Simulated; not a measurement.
# Magnetic state of La2PdO4 from several starts

Does La2PdO4 prefer parallel or opposed moments?

Method: PBEsol with U = 2 eV on Pd d; plane-wave spin-polarised DFT, collinear, default PAW files, self-consistent single point.

Report form: the programs' logs are mostly left out.

## 1. Starting point

It takes space group I4/mmm (No. 139, tetragonal). Conventional cell: a = 4.055 Å, b = 4.055 Å, c = 12.620 Å, α = 90.00°, β = 90.00°, γ = 90.00°. Nearest to La lie 8 O at 2.39 to 2.77 Å. Nearest to Pd lie 4 O at 2.03 Å. Nearest to O lie 2 Pd at 2.03 Å and 4 La at 2.77 Å. Nearest to O lie 4 La at 2.39 Å. Farther neighbours and most contacts between anions are not listed.

## 2. Order 1, typed as ferro +

A self-consistent run from these starting moments shows which magnetic state they lead to.

All moments start parallel, the simplest order.

Input file input.yaml:

```yaml
crystal:
  lattice:
    - [-2.0275, 2.0275, 6.31]
    - [2.0275, -2.0275, 6.31]
    - [2.0275, 2.0275, -6.31]
  atoms:
    - { symbol: La, position: [0.351, 0.351, 0.0] }
    - { symbol: La, position: [0.649, 0.649, 0.0] }
    - { symbol: Pd, position: [0.0, 0.0, 0.0], spin: 1.0 }
    - { symbol: O, position: [0.5, 0.0, 0.5] }
    - { symbol: O, position: [0.0, 0.5, 0.5] }
    - { symbol: O, position: [0.75, 0.25, 0.5] }
    - { symbol: O, position: [0.25, 0.75, 0.5] }
magnetization:
  spin_polarized: true
kpoints:
  mp_grid: { grid: [10, 10, 10] }
hamiltonian:
  xc: pbesol
  hubbard: { sites: [{ species: Pd, l: d, u_eff: 2.0 }] }
scf:
  occupations: { method: fermi_dirac, width: 0.05 }
checkpoint:
  write: ground.run
  compress: false
  write_wavefunctions: false
  write_every: 100000
```

On the command line:

```bash
$ dft run input.yaml --threads 8 --pin off --max-ram 15360MiB --backend cpu --events-out ev --progress --plain --runs-dir out
```

Elapsed: 16 s, on 8 threads of Arm Neoverse V2, shared host; peak memory 1.3 GiB.

The site moment vanishes on all atoms.

The run ends non-magnetic by the rule used here (no moment over 0.15 μB; the largest is 0.000).

## 3. Order 2, typed as antiferro q=(0,0,1/2) +−

Wavevectors q are in fractions of the reciprocal vectors of the first cell as typed.

Now an order with opposed moments, at the same cutoff and smearing.

This order needs a doubled cell of 14 atoms.

input.yaml, the sections that differ from step 2:

```yaml
crystal:
  lattice:
    - [-2.0275, 2.0275, 6.31]
    - [2.0275, -2.0275, 6.31]
    - [4.055, 4.055, -12.62]
  atoms:
    - { symbol: La, position: [0.351, 0.351, 0.0] }
    - { symbol: La, position: [0.351, 0.351, 0.5] }
    - { symbol: La, position: [0.649, 0.649, 0.0] }
    - { symbol: La, position: [0.649, 0.649, 0.5] }
    - { symbol: Pd, position: [0.0, 0.0, 0.0], spin: 1.0 }
    - { symbol: Pd, position: [0.0, 0.0, 0.5], spin: -1.0 }
    - { symbol: O, position: [0.5, 0.0, 0.25] }
    - { symbol: O, position: [0.5, 0.0, 0.75] }
    - { symbol: O, position: [0.0, 0.5, 0.25] }
    - { symbol: O, position: [0.0, 0.5, 0.75] }
    - { symbol: O, position: [0.75, 0.25, 0.25] }
    - { symbol: O, position: [0.75, 0.25, 0.75] }
    - { symbol: O, position: [0.25, 0.75, 0.25] }
    - { symbol: O, position: [0.25, 0.75, 0.75] }
kpoints:
  mp_grid: { grid: [10, 10, 5] }
# magnetization, hamiltonian, scf, checkpoint: as in step 2
```

Elapsed: 34 s, on 8 threads; peak memory 3.3 GiB.

The site moment vanishes on all atoms.

The run ends non-magnetic by the rule used here (no moment over 0.15 μB; the largest is 0.000).

## 4. Run 3 (antiferro q=(0,1/2,0) +−)

The density is converged from the given moments; the state reached depends on that start.

This order needs a doubled cell of 14 atoms.

This run holds the same structure in another cell (b 6.931 → 13.862 Å, c 13.862 → 6.931 Å).

input.yaml, the sections that differ from step 3:

```yaml
crystal:
  lattice:
    - [-2.0275, 2.0275, 6.31]
    - [4.055, -4.055, 12.62]
    - [2.0275, 2.0275, -6.31]
  atoms:
    - { symbol: La, position: [0.351, 0.1755, 0.0] }
    - { symbol: La, position: [0.351, 0.6755, 0.0] }
    - { symbol: La, position: [0.649, 0.3245, 0.0] }
    - { symbol: La, position: [0.649, 0.8245, 0.0] }
    - { symbol: Pd, position: [0.0, 0.0, 0.0], spin: 1.0 }
    - { symbol: Pd, position: [0.0, 0.5, 0.0], spin: -1.0 }
    - { symbol: O, position: [0.5, 0.0, 0.5] }
    - { symbol: O, position: [0.5, 0.5, 0.5] }
    - { symbol: O, position: [0.0, 0.25, 0.5] }
    - { symbol: O, position: [0.0, 0.75, 0.5] }
    - { symbol: O, position: [0.75, 0.125, 0.5] }
    - { symbol: O, position: [0.75, 0.625, 0.5] }
    - { symbol: O, position: [0.25, 0.375, 0.5] }
    - { symbol: O, position: [0.25, 0.875, 0.5] }
kpoints:
  mp_grid: { grid: [10, 5, 10] }
# magnetization, hamiltonian, scf, checkpoint: as in step 3
```

Run time: 54 s. Hardware: 8 threads; peak memory 4.5 GiB.

The site moment vanishes on all atoms.

The run ends non-magnetic by the rule used here (no moment over 0.15 μB; the largest is 0.000).

## 5. Outcome

| Item | Value |
| --- | --- |
| lowest state found | non-magnetic |
| starts that kept a moment | 0 of 3 |

None of the 3 starts keeps a moment, so these runs find no magnetism at this level; orders in larger cells may still exist. The runs' energies spread over 0.0028 meV an atom.

What this leaves open: Only free energies at a smearing of 0.05 eV are compared; with states at the Fermi level the differences shift at zero width. Only the starts of this study were tried; further patterns, canted and longer-period orders are not in the ranking. The cell is a database entry; whether it is the phase that this substance takes at low temperature was not checked, so the results belong to this structure alone.

[Logs and program files are shortened in this print: banners, set-up blocks, solver, clock and traceback lines can be left out without a mark of their own.]

[Logs are printed without paths, hosts, clocks, repeated set-up lines and the standing remarks that a program may print on its own settings, such as how far it seeks lower states.]

[Hosts, paths, dates, database ids (printed as entryN), source tags and the programs' standing remarks are cut or masked in the printed files.]

[Where a cell is said to come from a database of computed structures, the database is the Materials Project.]
